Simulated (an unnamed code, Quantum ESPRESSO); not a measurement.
# Bands by layer and vacuum level of monolayer LaI2, part 4 of 4

Aim: the bands that angle-resolved photoemission would see on monolayer LaI2, and the vacuum level. Spin–orbit coupling is left out of the bands unless a step names it.

The unnamed code and Quantum ESPRESSO 7.5; DFT, LDA+U, plane-wave PAW, default files, scalar-relativistic (the session's first sound run).

So far, work function, upper face (eV): step 3 (relaxing the atoms) 4.01; step 4 (bands by layer) 4.13.

### Step 5. With PBEsol

This step: DFT, PBEsol+U, plane-wave PAW, default files, scalar-relativistic (unnamed code).

The run is repeated with PBEsol on the same cell, to see how much the levels hang on the functional.

Contents of input.yaml:

```yaml
crystal:
  lattice:
    - [3.8267516693, 0.0, 0.0]
    - [0.0, 3.8267516693, 0.0]
    - [0.0, 0.0, 18.7719]
  atoms:
    - { symbol: I, position: [0.0, 0.0, 0.5996962727], spin: 0.3 }
    - { symbol: La, position: [0.5, 0.5, 0.5] }
    - { symbol: I, position: [0.0, 0.0, 0.4003037273], spin: 0.3 }
magnetization:
  spin_polarized: true
kpoints:
  mp_grid: { grid: [8, 8, 1] }
scf:
  occupations: { method: fermi_dirac, width: 0.02 }
  n_extra_bands: 8
hamiltonian:
  xc: pbesol
  pseudopotentials: { kind: paw }
  hubbard: [{ species: La, l: f, u_eff: 6 }]
output:
  forces: true
  write_potential: true
  volumetric_format: []
  eigenstates:
    kpoints:
      - [0.5, 0.5, 0.0]
      - [0.475, 0.475, 0.0]
      - [0.45, 0.45, 0.0]
      - [0.425, 0.425, 0.0]
      - [0.4, 0.4, 0.0]
      - [0.375, 0.375, 0.0]
      # [... 40 more points ...]
      - [0.5, 0.42857143, 0.0]
      - [0.5, 0.46428571, 0.0]
    e_range: [-8.0, 6.0]
    unfold:
      supercell_matrix: [[1, 0, 0], [0, 1, 0], [0, 0, 1]]
      layers:
        axis: 3
        edges: [0.187219, 0.425228, 0.468037, 0.531963, 0.574772, 0.81278]
```

On the command line:

```console
$ dft run input.yaml --threads 4 --pin off --max-ram 12288MiB --backend cpu --events-out ev --progress --plain --runs-dir out
```

Numbers of over 12 decimals in the logs are rounded to 6 here.

Log:

```text
[...]
Crystal: 3 atoms, lattice volume = 274.896 Å³
Basis set: ecut = 420 eV, 5327 PW (Γ), exchange–correlation on 54×54×256 points (8 copies of the dense FFT grid, shifted against one another)
Bands: 31, of which v1, the nominal top of the filled ones, is band 23 counted from 1 (22 counted from 0)
Symmetry: 16 space group operations
[...]
k-points: 15 of 64
[...]
Starting moments: Σ|m| = 0.6 μB on 2 of 3 sites
[...]
SCF iter   1: F=—  HF=-21030.283074 eV  |F-HF|=—  |Δ(HF+E_count)|=         —  Δρ=7.09e-3 (↑7.09e-3 ↓6.68e-3)  dr2=2.02e0  dr2_m=1.50e-2  M=0.100 μB ∫|m|=0.107 μB  β_m=0.30  ethr=3.10e-3  ⟨swp⟩=8.3  Hψ=4883  notcnv=0
[...]
SCF iter  16: F=-21029.801744 eV  HF=-21029.801744 eV  |F-HF|=3.64e-11  |Δ(HF+E_count)|=  7.17e-10  Δρ=8.42e-8 (↑8.42e-8 ↓6.96e-8)  dr2=1.66e-11  dr2_m=1.20e-11  M=-0.000 μB ∫|m|=0.000 μB  ethr=1.00e-12  ⟨swp⟩=6.0  Hψ=4917  notcnv=0
SCF 1 converged in 16 iterations: F = -21029.801744 eV  dr2 = 1.66e-11
[...]
SCF converged after 16 iterations
Magnetization: -0.0000 μB (22.5000 up, 22.5000 down)
Absolute magnetization: 0.0000 μB (∫|ρ↑−ρ↓|, with the PAW one-centre terms)
[...]
Per-site moments (μB) at R_I (Å): [(-6.566196325146953e-7, 1.357149), (-6.165176470055014e-6, 1.357149), (-6.566196324268137e-7, 1.357149)]
Free energy (F): -21029.801744 eV
[...]
Internal energy: -21029.799059 eV  (E = F + TS)
E sigma→0 (E₀):  -21029.800402 eV
Entropy (-TS):   -0.002686 eV (-0.895 meV/atom)
Fermi energy:    1.419905 eV
[...]
--- Forces (eV/Å), atoms counted from 1 ---
  atom   1  I      0.00000000     0.00000000     0.22621861
  atom   2  La     0.00000000     0.00000000     0.00000000
  atom   3  I      0.00000000     0.00000000    -0.22621861
  max |Σ_I F_I| component: 1.26e-29 eV/Å
--- Band table (eV; the first three rows and the last of 30) ---
  k-point 0 ↑: bands = [... 19 lower, -1.5383, -1.0556, -1.0556, 0.0421, 2.1406, 3.9441, 4.5712, 4.5753, ... 4 higher]
  k-point 1 ↑: bands = [... 19 lower, -1.5510, -1.4405, -1.1289, 0.5004, 2.3287, 4.2172, 4.3659, 4.3802, ... 4 higher]
  k-point 2 ↑: bands = [... 19 lower, -1.6512, -1.3158, -1.1772, 1.0520, 2.8972, 3.6054, 4.1767, 4.2804, ... 4 higher]
  k-point 14 ↓: bands = [... 19 lower, -3.0968, -3.0968, -1.0707, 2.0672, 4.2538, 4.2538, 4.8402, 4.9549, ... 4 higher]
Occupation matrices written to <dir>
```

Wall time 18 s (4 threads of Arm Neoverse V2, shared host); peak memory 0.91 GiB; 67 s of CPU time.

Numbers from this step:

```yaml
free_energy: -21029.8017 eV
energy_at_zero_smearing: -21029.8004 eV
smearing_term_ts: 0.002686 eV
fermi_energy: 1.420 eV
work_function_upper_face: 3.941 eV
work_function_lower_face: 3.941 eV
```

A(k,E), total, spin up over k along the path and E. Zero: Fermi level.

Ten even steps from '_' (0.0 eV⁻¹) to '@' (6.3 eV⁻¹), each cell a mean:
```
@@%%**++++##%%%%@@@@%%%%@@%%%%####++++**%%@@@@%%%%%%**++%%@@
====**======::::..::****++******==----====--::====::--**++==
------==--::--======--::::::------==++--..::====--====::----
____..::--::......______________::--========::....::::::____
__________::____________________....________........________
__..::::::::--::::::::......::::__________________..::::..__
....________..::..____......____________________....____....
________________::________________....______..::..__________
__________________....________::......::::::..______________
____________________..::..::..______________________________
________________________..__________________________________
..____________________..::....____..::::::::..____________..
....::::::..__..::--**##**##**++++==--......::::::::::::....
__________..--==++##**======++--::::------======--..________
________..--====++::________..==..______....__..::::::..____
======++**++++==________________--====::::::::::..::..::----
==--==++====--::::..__________..::::..::::::::::--==****====
======::..________..::::::::::..____::..______..::------====
______________________________________..::::::..____________
____________________________________________________________
____________________________________________________________
____________________________________________________________
```
Columns: k along the path (Å⁻¹) from 0 to 2.80; rows upwards: E (eV) from -7.7 to 3.86.

Peaks of A(k,E) at the labelled points: for each region the eleven nearest the zero at most, each over 6 % of that point's highest, and the highest may be left out; weight and spread sum the levels within three half widths or 0.3 eV, so near peaks share levels. Peaks of the spectral function, the first 40 of 74 rows:

| point | weight on | E (eV) | A (1/eV) | weight near the peak | rms spread of levels (eV) |
| --- | --- | --- | --- | --- | --- |
| M | total | -5.42 | 13.09 | 4 | 0 |
| M | total | -4.84 | 7.842 | 2 | 0 |
| M | total | -4.52 | 13.45 | 4 | 0 |
| M | total | -2.5 | 6.39 | 2 | 0 |
| M | total | 0.64 | 6.417 | 2 | 0 |
| M | total | 2.84 | 13.31 | 4 | 0 |
| M | total | 3.62 | 18.44 | 8 | 0.089 |
| M | top | -5.42 | 4.232 | 1.297 | 0 |
| M | top | -4.84 | 2.027 | 0.47 | 0 |
| M | top | -4.52 | 4.892 | 1.48 | 0 |
| M | top | -2.5 | 1.922 | 0.602 | 0 |
| M | top | 0.64 | 1.881 | 0.589 | 0 |
| M | top | 2.84 | 2.732 | 0.828 | 0 |
| M | top | 3.44 | 3.147 | 1.197 | 0.064 |
| M | middle | -4.84 | 1.875 | 0.562 | 0 |
| M | middle | -4.52 | 0.955 | 0.248 | 0 |
| M | middle | 2.84 | 3.004 | 0.842 | 0 |
| M | middle | 3.64 | 12.74 | 4.415 | 0.06 |
| Γ | total | -5.44 | 6.425 | 2 | 0 |
| Γ | total | -3.2 | 8.505 | 6 | 0.115 |
| Γ | total | -2.96 | 14.22 | 6 | 0.115 |
| Γ | total | -2.48 | 13.44 | 4 | 0 |
| Γ | total | -1.38 | 6.577 | 2 | 0 |
| Γ | total | 0.72 | 6.477 | 2 | 0 |
| Γ | total | 2.52 | 6.883 | 2 | 0 |
| Γ | total | 3.16 | 13.77 | 4 | 0.002 |
| Γ | total | 3.54 | 10.14 | 8 | 0.105 |
| Γ | total | 3.78 | 20.3 | 8 | 0.105 |
| Γ | top | -5.44 | 1.481 | 0.46 | 0 |
| Γ | top | -3.18 | 2.661 | 1.952 | 0.113 |
| Γ | top | -2.96 | 4.754 | 1.952 | 0.113 |
| Γ | top | -2.48 | 4.865 | 1.461 | 0 |
| Γ | top | -1.38 | 0.334 | 0.083 | 0 |
| Γ | top | 0.72 | 1.503 | 0.466 | 0 |
| Γ | top | 2.52 | 2.188 | 0.672 | 0 |
| Γ | top | 3.16 | 1.016 | 0.25 | 0.002 |
| Γ | top | 3.54 | 2.479 | 0.802 | 0.059 |
| Γ | middle | -5.44 | 1.724 | 0.539 | 0 |
| Γ | middle | -1.38 | 3.867 | 1.208 | 0 |
| Γ | middle | 0.72 | 1.524 | 0.465 | 0 |

From the Fermi level. Table of planar mean, electrostatic potential by z:

| z (Å) | planar mean, electrostatic potential (eV) |
| --- | --- |
| 0 | 3.94 |
| 1 | 3.94 |
| 2 | 3.94 |
| 3 | 3.94 |
| 4 | 3.94 |
| 5 | 3.91 |
| 6 | 3.33 |
| 7 | -2.65 |
| 8 | -4.68 |
| 9 | -9.60 |
| 10 | -7.76 |
| 11 | -3.79 |
| 12 | -1.35 |
| 13 | 3.63 |
| 14 | 3.93 |
| 15 | 3.94 |
| 16 | 3.94 |
| 17 | 3.94 |
| 18 | 3.94 |

Levels are drawn here with a half width of 0.1 eV, so heights of A(k,E) don't compare between steps with other widths.

Side by side:

| quantity | this run | base run | difference |
| --- | --- | --- | --- |
| work function, upper face (eV) | 3.9409 | 4.1298 | -0.189 |
| work function, lower face (eV) | 3.9409 | 4.1298 | -0.189 |

The two runs differ clearly in the work function, upper face: 3.94 eV against 4.13 eV.

The starting moments have collapsed: the run ends non-magnetic.

### Step 6. Quantum ESPRESSO: self-consistent run

This step: DFT, LDA+U, plane waves, ultrasoft GBRV pseudopotentials, scalar-relativistic (Quantum ESPRESSO 7.5).

The main run's cell is run in Quantum ESPRESSO, with other potentials, to see which digits hang on the program.

Contents of scf.in:

```
&control
  calculation = 'scf'
  prefix = 'pes'
  outdir = './tmp'
  pseudo_dir = './pp'
  tprnfor = .true.
/
&system
  ibrav = 0
  nat = 3
  ntyp = 2
  ecutwfc = 40.0
  ecutrho = 200.0
  occupations = 'smearing'
  nbnd = 21
  smearing = 'fd'
  degauss = 0.00147
  nspin = 2
  starting_magnetization(1) = 0.043
/
&electrons
  conv_thr = 1.8e-08
  mixing_beta = 0.3
  electron_maxstep = 120
  mixing_mode = 'local-TF'
/
ATOMIC_SPECIES
I 126.9045 i_lda_v1.uspp.F.UPF
La 138.9055 la_lda_v1.uspp.F.UPF
CELL_PARAMETERS angstrom
 3.826751669 -0.000000000 0.000000000
 -0.000000000 3.826751669 0.000000000
 0.000000000 0.000000000 18.771900000
ATOMIC_POSITIONS crystal
I -0.000000000 0.000000000 0.599696273
La 0.500000000 0.500000000 0.500000000
I -0.000000000 0.000000000 0.400303727
K_POINTS automatic
8 8 1 0 0 0
HUBBARD (ortho-atomic)
U La-4f 6
```

On the command line:

```console
$ OMP_NUM_THREADS=1 mpirun -n 4 pw.x -nk 4 -in scf.in > scf.out
```

Log:

```text
Program PWSCF v.7.5 starts

     This program is part of the open-source Quantum ESPRESSO suite
     for quantum simulation of materials; please cite
         "P. Giannozzi et al., J. Phys.:Condens. Matter 21 395502 (2009);
         "P. Giannozzi et al., J. Phys.:Condens. Matter 29 465901 (2017);
         "P. Giannozzi et al., J. Chem. Phys. 152 154105 (2020);
          URL
     in publications or presentations arising from this work. More details at

     Parallel version (MPI & OpenMP), running on       4 processor cores
     Number of MPI processes:                 4
     Threads/MPI process:                     1

     MPI processes distributed on     1 nodes
     173080 MiB available memory on the printing compute node when the environment starts

     Current dimensions of program PWSCF are:
     Max number of different atomic species (ntypx) = 10
     Max number of k-points (npk) =  40000
     Max angular momentum in pseudopotentials (lmaxx) =  4
     Message from routine setup:
     using ibrav=0 with symmetry is DISCOURAGED, use correct ibrav instead

 %%%%%%%%%%%%%%%%%%%%%%%%%%%%%%%%%%%%%%%%%%%%%%%%%%%%%%%%%%%%%%%%%%%%%%%%%%%%%%
     Error in routine offset_atom_wfc (1):
     Hubbard manifold with zero occupations is not allowed
 %%%%%%%%%%%%%%%%%%%%%%%%%%%%%%%%%%%%%%%%%%%%%%%%%%%%%%%%%%%%%%%%%%%%%%%%%%%%%%

     stopping ...
--------------------------------------------------------------------------
MPI_ABORT was invoked on rank 2 in communicator MPI_COMM_WORLD
  Errorcode: 1

NOTE: invoking MPI_ABORT causes Open MPI to kill all MPI processes.
You may or may not see output from other processes, depending on
exactly when Open MPI kills them.
--------------------------------------------------------------------------
--------------------------------------------------------------------------

"abort". This may have caused other processes in the application to be
terminated by signals sent by prterun (as reported here).
--------------------------------------------------------------------------
```

The run ended with an error.

The program's message: “Error in routine offset_atom_wfc (1): Hubbard manifold with zero occupations is not allowed”

### Step 7. Outcome

```json
{
 "work function": "4.13 eV"
}
```

The Fermi level of monolayer LaI2 lies 4.13 eV below the vacuum. At 21.2 eV the valence spectrum has its highest listed peaks within 10.8 eV at 0.1 eV (La 5d), 0.3 eV (La 5d), 3.1 eV (I 5p), 4.5 eV (I 5p) and 4.8 eV (I 5p). At 1486.7 eV the valence spectrum has its highest listed peaks within 13 eV at 3.1 eV (I 5p), 4.5 eV (I 5p) and 4.8 eV (I 5p), and the deeper La 5p line at 17.4 eV is higher still (without the spin–orbit splitting that a measurement shows). The shell named is the one with most of the intensity, cross sections included, not always the one with most states there. With PBEsol, the work function moves from 4.13 to 3.94 eV. Small or evenly spaced maxima in the DOS and spectra can be ripples of the k-mesh. Spin–orbit coupling is left out, which matters for the heavy atoms here.

[Logs are printed without paths, hosts, clocks, repeated set-up lines and the standing remarks that a program may print on its own settings, such as how far it seeks lower states.]

[Hosts, paths, dates, database ids (printed as entryN), source tags and the programs' standing remarks are cut or masked in the printed files.]

[Maps of the electrostatic potential energy from the unnamed code leave out the sawtooth potential of an applied field or a dipole correction, so their vacuum need not be flat; work functions include it.]
